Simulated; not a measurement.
## Collinear magnetic orders of FeSb2

Wanted: the moments of FeSb2 and the energy of each order that was tried.

Method: r²SCAN; plane-wave spin-polarised DFT, collinear, default PAW files, self-consistent single point.

### 1. The structure

Symmetry: Pnnm, No. 58, orthorhombic system. Conventional cell: a = 5.823 Å, b = 6.523 Å, c = 3.194 Å, α = 90.00°, β = 90.00°, γ = 90.00°. Nearest to Fe lie 6 Sb at 2.57 to 2.59 Å. Nearest to Sb lie 3 Fe at 2.57 to 2.59 Å. Farther neighbours are not listed.

### 2. Start 1: ferro ++

A self-consistent run from these starting moments shows which magnetic state they lead to.

All moments start parallel, the simplest order.

input.yaml

```yaml
crystal:
  lattice:
    - [5.823, 0.0, 0.0]
    - [0.0, 6.523, 0.0]
    - [0.0, 0.0, 3.194]
  atoms:
    - { symbol: Fe, position: [0.0, 0.0, 0.0], spin: 2.8 }
    - { symbol: Fe, position: [0.5, 0.5, 0.5], spin: 2.8 }
    - { symbol: Sb, position: [0.1882, 0.6437, 0.0] }
    - { symbol: Sb, position: [0.8118, 0.3563, 0.0] }
    - { symbol: Sb, position: [0.6882, 0.8563, 0.5] }
    - { symbol: Sb, position: [0.3118, 0.1437, 0.5] }
magnetization:
  spin_polarized: true
kpoints:
  mp_grid: { grid: [6, 6, 10] }
hamiltonian:
  xc: r2scan
scf:
  occupations: { method: fermi_dirac, width: 0.1 }
  lower_state_search: "off"
checkpoint:
  write: ground.run
  compress: false
  write_wavefunctions: false
  write_every: 100000
```

Started as:

```
dft run input.yaml --threads 4 --pin off --max-ram 8192MiB --backend cpu --events-out ev --progress --plain --runs-dir out
```

Numbers of over 12 decimals in the logs are rounded to 6 here.

The log of the run:

```text
Engine: dft, x86_64-unknown-linux-gnu
Pseudopotentials: kind: paw
Pseudopotential: Fe, paw, valence charge 16, recommended cutoff 500 eV (meta_gga), Fe.paw
Pseudopotential: Sb, paw, valence charge 15, recommended cutoff 500 eV (meta_gga), Sb.paw
Functional definition: r2SCAN
  parameter k0 = 0.174
  parameter k1 = 0.065
  parameter a1 = 4.9479
  exchange = r2scan_x(k0 = k0, k1 = k1, a1 = a1)
  correlation = r2scan_c
Crystal: 6 atoms, lattice volume = 121.319 Å³
Basis set: ecut = 500 eV, 3049 PW (Γ), exchange–correlation on 180×192×96 points (64 copies of the dense FFT grid, shifted against one another)
Bands: 59, of which v1, the nominal top of the filled ones, is band 46 counted from 1 (45 counted from 0)
Symmetry: 8 space group operations
Space group: Pnnm (ITA 58), of the structure as read, at distance tolerance 5.0e-5 Å
Magnetic group: BNS 58.393 (UNI 491), of the structure as read, at distance tolerance 5.0e-5 Å
k-points: 96 of 360
Non-local potential: Fe, projectors of the file, l = 0: 3, l = 1: 2, l = 2: 3, l = 3: 1
Non-local potential: Sb, projectors of the file, l = 0: 2, l = 1: 2, l = 2: 2, l = 3: 2
PAW form: soft (Blöchl's): semilocal exchange-correlation on the pseudo side does not see the compensation charge
PAW frozen core: Fe, regenerated for the run's functional (the file was generated under x = pbe(κ = 0.804, μ = 0.219515), c = pbe(β = 0.066725))
PAW frozen core: Sb, regenerated for the run's functional (the file was generated under x = pbe(κ = 0.804, μ = 0.219515), c = pbe(β = 0.066725))
PAW one-centre angular grid: Fe, 590 points (default); XC on 160 Gauss nodes
PAW one-centre angular grid: Sb, 590 points (default); XC on 160 Gauss nodes
Initial density: superposition of atomic densities (chi_scale 0.1, normalization cell)
Starting moments: Σ|m| = 5.6 μB on 2 of 6 sites
Initial wavefunctions: pseudopotential atomic-orbital guess
Functional: x = r2scan, c = r2scan; τ floored in thin density (d = 2e-4 eV/Å³)
SCF iter   1: F=-34932.000175 eV  HF=-34970.115734 eV  |F-HF|=3.81e1  |Δ(HF+E_count)|=         —  Δρ=1.39e-1 (↑2.54e-2 ↓1.39e-1)  dr2=4.23e1  dr2_τ=3.07e-1  dr2_m=4.61e0  M=1.958 μB ∫|m|=3.125 μB  β_m=0.30  ethr=3.10e-3  ⟨swp⟩=7.9  Hψ=46510  notcnv=0  defer=111
preconditioner: auto → Kerker (q_TF=auto, 2.605 Å⁻¹)  [metal: Δε(μ)=0.002 eV  Ē_g=21.522 eV  σ=0.100 eV  W_gap=0.00  n_scr=38 (ndim 8)  ℏωp=29.4 eV  f_vac=0.000  D(μ)=4.20/eV (n_scr^D=38)]
spin=Collinear: Kerker preconditioning applied to the charge; magnetization (m = ρ↑ − ρ↓) channel mixes plain (no charge-response kernel on spin).
SCF iter   2: F=-34961.996815 eV  HF=-34967.867011 eV  |F-HF|=5.87e0  |Δ(HF+E_count)|=    2.25e0  Δρ=6.86e-2 (↑6.86e-2 ↓3.67e-2)  dr2=7.48e0  dr2_τ=6.16e-2  dr2_m=4.66e-1  M=2.970 μB ∫|m|=4.607 μB  β_m=0.30  ethr=3.10e-3  ⟨swp⟩=3.3  Hψ=26011  notcnv=0  defer=764  κ⁻¹=1.0e0(r=1)
SCF iter   3: F=-34966.526222 eV  HF=-34967.571443 eV  |F-HF|=1.05e0  |Δ(HF+E_count)|=   2.96e-1  Δρ=2.61e-2 (↑2.55e-2 ↓2.61e-2)  dr2=2.15e0  dr2_τ=2.78e-2  dr2_m=5.01e-1  M=2.543 μB ∫|m|=4.188 μB  β_m=0.30  ethr=3.10e-3  ⟨swp⟩=2.6  Hψ=22168  notcnv=0  defer=535  κ⁻¹=1.2e-3(r=2)
SCF iter   4: F=-34967.507610 eV  HF=-34967.445018 eV  |F-HF|=6.26e-2  |Δ(HF+E_count)|=   1.26e-1  Δρ=1.31e-2 (↑9.12e-3 ↓1.31e-2)  dr2=6.08e-2  dr2_τ=7.89e-3  dr2_m=1.17e-1  M=2.673 μB ∫|m|=4.407 μB  β_m=1.00  ethr=2.34e-3  ⟨swp⟩=2.8  Hψ=20293  notcnv=0  defer=576  κ⁻¹=7.9e-5(r=3)
SCF iter   5: F=-34967.518113 eV  HF=-34967.577856 eV  |F-HF|=5.97e-2  |Δ(HF+E_count)|=   1.33e-1  Δρ=5.49e-3 (↑5.49e-3 ↓5.37e-3)  dr2=1.43e-1  dr2_τ=4.44e-4  dr2_m=2.62e-3  M=2.602 μB ∫|m|=4.490 μB  β_m=1.00  ethr=6.60e-5  ⟨swp⟩=2.1  Hψ=23833  notcnv=0  defer=608  κ⁻¹=3.1e-5(r=4)
SCF iter   6: F=-34967.592483 eV  HF=-34967.574569 eV  |F-HF|=1.79e-2  |Δ(HF+E_count)|=   3.29e-3  Δρ=4.57e-3 (↑1.66e-3 ↓4.57e-3)  dr2=1.93e-2  dr2_τ=2.01e-4  dr2_m=4.74e-3  M=2.524 μB ∫|m|=4.416 μB  β_m=0.30  ethr=6.60e-5  ⟨swp⟩=2.3  Hψ=19533  notcnv=0  defer=607  κ⁻¹=6.3e-6(r=5)
SCF iter   7: F=-34967.600991 eV  HF=-34967.592435 eV  |F-HF|=8.56e-3  |Δ(HF+E_count)|=   1.79e-2  Δρ=4.69e-3 (↑1.74e-3 ↓4.69e-3)  dr2=1.57e-2  dr2_τ=2.87e-4  dr2_m=1.08e-2  M=2.483 μB ∫|m|=4.345 μB  β_m=0.30  ethr=2.09e-5  ⟨swp⟩=2.0  Hψ=20579  notcnv=0  defer=603  κ⁻¹=5.0e-6(r=6)
SCF iter   8: F=-34967.610442 eV  HF=-34967.602787 eV  |F-HF|=7.65e-3  |Δ(HF+E_count)|=   1.04e-2  Δρ=4.45e-3 (↑2.38e-3 ↓4.45e-3)  dr2=7.52e-3  dr2_τ=2.24e-4  dr2_m=1.27e-2  M=2.456 μB ∫|m|=4.294 μB  β_m=0.30  ethr=1.70e-5  ⟨swp⟩=2.4  Hψ=16960  notcnv=0  defer=603  κ⁻¹=1.6e-7(r=7)
SCF iter   9: F=-34967.618531 eV  HF=-34967.608906 eV  |F-HF|=9.62e-3  |Δ(HF+E_count)|=   6.12e-3  Δρ=3.49e-3 (↑3.49e-3 ↓3.23e-3)  dr2=1.71e-4  dr2_τ=1.87e-4  dr2_m=1.25e-2  M=2.438 μB ∫|m|=4.253 μB  β_m=0.30  ethr=8.17e-6  ⟨swp⟩=1.7  Hψ=12429  notcnv=0  defer=599  κ⁻¹=6.2e-8(r=8)
SCF iter  10: F=-34967.621650 eV  HF=-34967.614361 eV  |F-HF|=7.29e-3  |Δ(HF+E_count)|=   5.45e-3  Δρ=3.76e-3 (↑3.76e-3 ↓2.94e-3)  dr2=8.45e-4  dr2_τ=1.92e-4  dr2_m=1.24e-2  M=2.417 μB ∫|m|=4.210 μB  β_m=0.30  ethr=1.86e-7  ⟨swp⟩=2.2  Hψ=20807  notcnv=0  defer=594  κ⁻¹=1.1e-7(r=8)
[...]
spin-set hold released at iteration 21 (site moments' squared step at or under half its running peak, from the soft ceiling on): the magnetisation degrees of freedom join the quasi-Newton model from the next iteration; the mixer history was flushed
[...]
SCF iter  26: F=-34967.662091 eV  HF=-34967.660818 eV  |F-HF|=1.27e-3  |Δ(HF+E_count)|=   5.36e-3  Δρ=5.01e-4 (↑3.10e-4 ↓5.01e-4)  dr2=2.36e-4  dr2_τ=3.98e-6  dr2_m=6.66e-5  M=2.101 μB ∫|m|=3.530 μB  β_m=1.20  ethr=1.86e-7  ⟨swp⟩=3.0  Hψ=22181  notcnv=0  defer=581  κ⁻¹=3.3e-4(r=5)
SCF iter  27: F=-34967.663352 eV  HF=-34967.662744 eV  |F-HF|=6.09e-4  |Δ(HF+E_count)|=   1.93e-3  Δρ=3.16e-4 (↑2.50e-4 ↓3.16e-4)  dr2=1.39e-4  dr2_τ=1.38e-6  dr2_m=2.96e-6  M=2.087 μB ∫|m|=3.488 μB  β_m=1.20  ethr=1.86e-7  ⟨swp⟩=2.5  Hψ=21209  notcnv=0  defer=592  κ⁻¹=2.2e-4(r=6)
SCF iter  28: F=-34967.663539 eV  HF=-34967.663275 eV  |F-HF|=2.64e-4  |Δ(HF+E_count)|=   5.31e-4  Δρ=3.34e-4 (↑1.76e-4 ↓3.34e-4)  dr2=9.00e-5  dr2_τ=1.28e-6  dr2_m=2.16e-5  M=2.086 μB ∫|m|=3.482 μB  β_m=1.20  ethr=1.51e-7  ⟨swp⟩=2.0  Hψ=20613  notcnv=0  defer=596  κ⁻¹=1.8e-4(r=7)
SCF iter  29: F=-34967.663848 eV  HF=-34967.663825 eV  |F-HF|=2.29e-5  |Δ(HF+E_count)|=   5.50e-4  Δρ=1.14e-4 (↑1.14e-4 ↓9.43e-5)  dr2=3.29e-5  dr2_τ=2.30e-7  dr2_m=1.28e-6  M=2.079 μB ∫|m|=3.451 μB  β_m=1.20  ethr=9.78e-8  ⟨swp⟩=2.9  Hψ=20525  notcnv=0  defer=596  κ⁻¹=3.7e-5(r=8)
SCF iter  30: F=-34967.663861 eV  HF=-34967.663836 eV  |F-HF|=2.44e-5  |Δ(HF+E_count)|=   1.13e-5  Δρ=6.73e-5 (↑6.73e-5 ↓5.85e-5)  dr2=1.33e-5  dr2_τ=1.13e-7  dr2_m=3.60e-7  M=2.079 μB ∫|m|=3.451 μB  β_m=1.20  ethr=3.57e-8  ⟨swp⟩=2.0  Hψ=12515  notcnv=0  defer=598  κ⁻¹=9.7e-5(r=8)
SCF iter  31: F=-34967.663874 eV  HF=-34967.663870 eV  |F-HF|=4.47e-6  |Δ(HF+E_count)|=   3.36e-5  Δρ=3.36e-5 (↑2.05e-5 ↓3.36e-5)  dr2=1.81e-6  dr2_τ=2.39e-8  dr2_m=1.61e-7  M=2.080 μB ∫|m|=3.455 μB  β_m=1.20  ethr=1.44e-8  ⟨swp⟩=2.0  Hψ=19596  notcnv=0  defer=598  κ⁻¹=7.2e-5(r=8)
SCF iter  32: F=-34967.663876 eV  HF=-34967.663876 eV  |F-HF|=3.72e-8  |Δ(HF+E_count)|=   5.56e-6  Δρ=2.80e-5 (↑1.76e-5 ↓2.80e-5)  dr2=2.02e-6  dr2_τ=9.02e-9  dr2_m=4.14e-8  M=2.081 μB ∫|m|=3.456 μB  β_m=1.20  ethr=1.97e-9  ⟨swp⟩=2.0  Hψ=19608  notcnv=0  defer=598  κ⁻¹=1.7e-4(r=8)
SCF iter  33: F=-34967.663876 eV  HF=-34967.663876 eV  |F-HF|=3.10e-7  |Δ(HF+E_count)|=   4.94e-7  Δρ=1.38e-5 (↑4.96e-6 ↓1.38e-5)  dr2=2.87e-7  dr2_τ=1.87e-9  dr2_m=3.87e-8  M=2.081 μB ∫|m|=3.456 μB  β_m=1.20  ethr=1.97e-9  ⟨swp⟩=2.0  Hψ=14510  notcnv=0  defer=598  κ⁻¹=8.1e-5(r=8)
SCF iter  34: F=-34967.663877 eV  HF=-34967.663877 eV  |F-HF|=1.17e-7  |Δ(HF+E_count)|=   5.79e-7  Δρ=3.98e-6 (↑3.98e-6 ↓3.06e-6)  dr2=1.92e-8  dr2_τ=2.23e-10  dr2_m=2.19e-9  M=2.081 μB ∫|m|=3.457 μB  β_m=1.20  ethr=1.09e-10  ⟨swp⟩=1.2  Hψ=31803  notcnv=0  κ⁻¹=2.3e-5(r=8)
SCF iter  35: F=-34967.663877 eV  HF=-34967.663877 eV  |F-HF|=6.04e-8  |Δ(HF+E_count)|=   9.09e-8  Δρ=2.90e-6 (↑2.90e-6 ↓2.09e-6)  dr2=9.35e-9  dr2_τ=1.07e-10  dr2_m=1.32e-9  M=2.081 μB ∫|m|=3.458 μB  ethr=2.08e-11  ⟨swp⟩=3.0  Hψ=27169  notcnv=0
SCF 1 converged in 35 iterations: F = -34967.663877 eV  dr2 = 9.35e-9
  greatest PAW one-centre occupation: 1.004 electrons in one spin orbital (limit 2), on the Fe atom at site 1 (counted from 0), in its partial waves of l = 1
this state was not tested for a lower state beside it, because the mixer in use, unlike msr1, does not test its closes by its own steps (another_mixer; see scf.mixing.algorithm and scf.lower_state_search)
SCF converged after 35 iterations
Magnetization: 2.0809 μB (47.0405 up, 44.9595 down)
Absolute magnetization: 3.4614 μB (∫|ρ↑−ρ↓|, with the PAW one-centre terms)
Spin contamination: 0.2870 ħ² per cell (⟨S²⟩ above its minimum at these occupations)
Per-site moments (μB) at R_I (Å): [(1.360405, 1.059942), (1.360405, 1.059942), (-0.062182, 1.059942), (-0.062182, 1.059942), (-0.062182, 1.059942), (-0.062182, 1.059942)]
Free energy (F): -34967.663877 eV
Harris-Foulkes:  -34967.663877 eV  (|F-HF|=6.04e-8)
Internal energy: -34967.565949 eV  (E = F + TS)
E sigma→0 (E₀):  -34967.614913 eV
Entropy (-TS):   -0.097928 eV (-16.321 meV/atom)
Fermi energy:    13.693051 eV
--- Per-component energies (eV) ---
  E_band       = -1092.845842
  E_kinetic    = 1538.080721
  E_local      = -11007.822701  (includes V_loc(G=0)·N_el)
  E_nonlocal   = 1900.773615
  E_hartree    = 4927.807851
  E_xc         = -738.454122
  E_vxc        = -750.703986  (∫ρ·V_xc dr)
  E_paw        = -21171.207862  (= ΣΔE_a)
  E_vpaw       = -2680.478896  (= ΣTr[D̂ρ^β])
  E_aug_tail   = 0.000532  (compensation charges beyond the density's cutoff)
  E_vtau       = 51.694156  (kinetic-family band-sum trace: ∫τ·v_τ [+ j·A + Jᵃ·Aᵃ] dr)
  E_ewald      = -10418.189181
  E_core_change = 1.445198  (= ΣΔE_core)
  E_smearing   = -0.097928  (= −TS)
  E_closure    = -0.000000  (closes the sum)
  Σ components = -34967.663877   (vs F -34967.663877, Δ=0.00e0)
```

The job ended after 51 s (4 threads of AMD EPYC 9R45, shared host; peak memory 1.6 GiB).

Site moment by atom:

```tsv
atom	site moment (μB)
Fe1	1.36
Fe2	1.36
Sb3	-0.06
Sb4	-0.06
Sb5	-0.06
Sb6	-0.06
```

The run ends ferromagnetic, with moments up to 1.36 μB.

### 3. Order 2, typed as antiferro q=(0,0,1/2) +−+−

Wavevectors q are in fractions of the reciprocal vectors of the first cell as typed.

Now an order with opposed moments, at the same cutoff and smearing.

The cell is doubled to 12 atoms to hold this order.

input.yaml, the sections that differ from step 2:

```yaml
crystal:
  lattice:
    - [5.823, 0.0, 0.0]
    - [0.0, 6.523, 0.0]
    - [0.0, 0.0, 6.388]
  atoms:
    - { symbol: Fe, position: [0.0, 0.0, 0.0], spin: 2.8 }
    - { symbol: Fe, position: [0.0, 0.0, 0.5], spin: -2.8 }
    - { symbol: Fe, position: [0.5, 0.5, 0.25], spin: 2.8 }
    - { symbol: Fe, position: [0.5, 0.5, 0.75], spin: -2.8 }
    - { symbol: Sb, position: [0.1882, 0.6437, 0.0] }
    - { symbol: Sb, position: [0.1882, 0.6437, 0.5] }
    - { symbol: Sb, position: [0.8118, 0.3563, 0.0] }
    - { symbol: Sb, position: [0.8118, 0.3563, 0.5] }
    - { symbol: Sb, position: [0.6882, 0.8563, 0.25] }
    - { symbol: Sb, position: [0.6882, 0.8563, 0.75] }
    - { symbol: Sb, position: [0.3118, 0.1437, 0.25] }
    - { symbol: Sb, position: [0.3118, 0.1437, 0.75] }
kpoints:
  mp_grid: { grid: [6, 6, 5] }
output:
  write_density: true
  write_potential: true
  elf: true
  volumetric_format: npy
# magnetization, hamiltonian, scf, checkpoint: as in step 2
```

The log of the run:

```text
[...]
Crystal: 12 atoms, lattice volume = 242.638 Å³
Basis set: ecut = 500 eV, 6137 PW (Γ), exchange–correlation on 180×192×192 points (64 copies of the dense FFT grid, shifted against one another)
Bands: 118, of which v1, the nominal top of the filled ones, is band 92 counted from 1 (91 counted from 0)
Symmetry: 4 space group operations
[...]
k-points: 48 of 180 (time reversal used)
[...]
Starting moments: Σ|m| = 11.2 μB on 4 of 12 sites
Starting magnetic order: antiferromagnet; a translation exchanges its spin sublattices: spin-degenerate at every k-point
[...]
SCF iter   1: F=-69864.401236 eV  HF=-69940.243066 eV  |F-HF|=7.58e1  |Δ(HF+E_count)|=         —  Δρ=9.84e-2 (↑9.84e-2 ↓9.84e-2)  dr2=8.38e1  dr2_τ=5.99e-1  dr2_m=8.65e0  M=0.000 μB ∫|m|=6.132 μB  β_m=0.30  ethr=3.10e-3  ⟨swp⟩=5.6  Hψ=21098  notcnv=0  defer=253
[...]
SCF iter  31: F=-69935.537559 eV  HF=-69935.537559 eV  |F-HF|=1.55e-8  |Δ(HF+E_count)|=   5.24e-8  Δρ=1.79e-6 (↑1.79e-6 ↓1.79e-6)  dr2=8.63e-9  dr2_τ=1.19e-10  dr2_m=3.13e-9  M=0.000 μB ∫|m|=7.367 μB  ethr=5.43e-11  ⟨swp⟩=10.2  Hψ=21183  notcnv=0
SCF 1 converged in 31 iterations: F = -69935.537559 eV  dr2 = 8.63e-9
[...]
SCF converged after 31 iterations
Magnetization: 0.0000 μB (92.0000 up, 92.0000 down)
Absolute magnetization: 7.3863 μB (∫|ρ↑−ρ↓|, with the PAW one-centre terms)
[...]
Per-site moments (μB) at R_I (Å): [(1.521497, 1.059942), (-1.521497, 1.059942), (1.521497, 1.059942), (-1.521497, 1.059942), (-0.028070, 1.059942), (0.028070, 1.059942), (-0.028070, 1.059942), (0.028070, 1.059942), (-0.028070, 1.059942), (0.028070, 1.059942), (-0.028070, 1.059942), (0.028070, 1.059942)]
Free energy (F): -69935.537559 eV
[...]
Internal energy: -69935.376418 eV  (E = F + TS)
E sigma→0 (E₀):  -69935.456989 eV
Entropy (-TS):   -0.161142 eV (-13.428 meV/atom)
Fermi energy:    13.680751 eV
[...]
--- Band table (eV; the first three rows and the last of 96) ---
  k-point 0 ↑: bands = [... 88 lower, 13.1014, 13.1633, 13.3837, 13.7256, 14.3106, 14.7789, 14.7898, 15.1067, ... 22 higher]
  k-point 1 ↑: bands = [... 88 lower, 13.0321, 13.1216, 13.2700, 13.7592, 14.0120, 14.3191, 14.7129, 14.9461, ... 22 higher]
  k-point 2 ↑: bands = [... 88 lower, 12.8681, 12.9129, 13.0413, 13.2522, 13.7990, 14.2518, 14.3591, 15.0808, ... 22 higher]
  k-point 47 ↓: bands = [... 88 lower, 12.6991, 12.6991, 13.4290, 13.4290, 13.5913, 13.5913, 14.5676, 14.5676, ... 22 higher]
```

The job ended after 64 s (4 threads; peak memory 2.7 GiB; 4.2 min of CPU time).

(Part 1 of 2 ends here.)

[Logs and program files are shortened in this print: banners, set-up blocks, solver, clock and traceback lines can be left out without a mark of their own.]

[Logs are printed without paths, hosts, clocks, repeated set-up lines and the standing remarks that a program may print on its own settings, such as how far it seeks lower states.]

[Hosts, paths, dates, database ids (printed as entryN), source tags and the programs' standing remarks are cut or masked in the printed files.]

[Where a cell is said to come from a database of computed structures, the database is the Materials Project.]
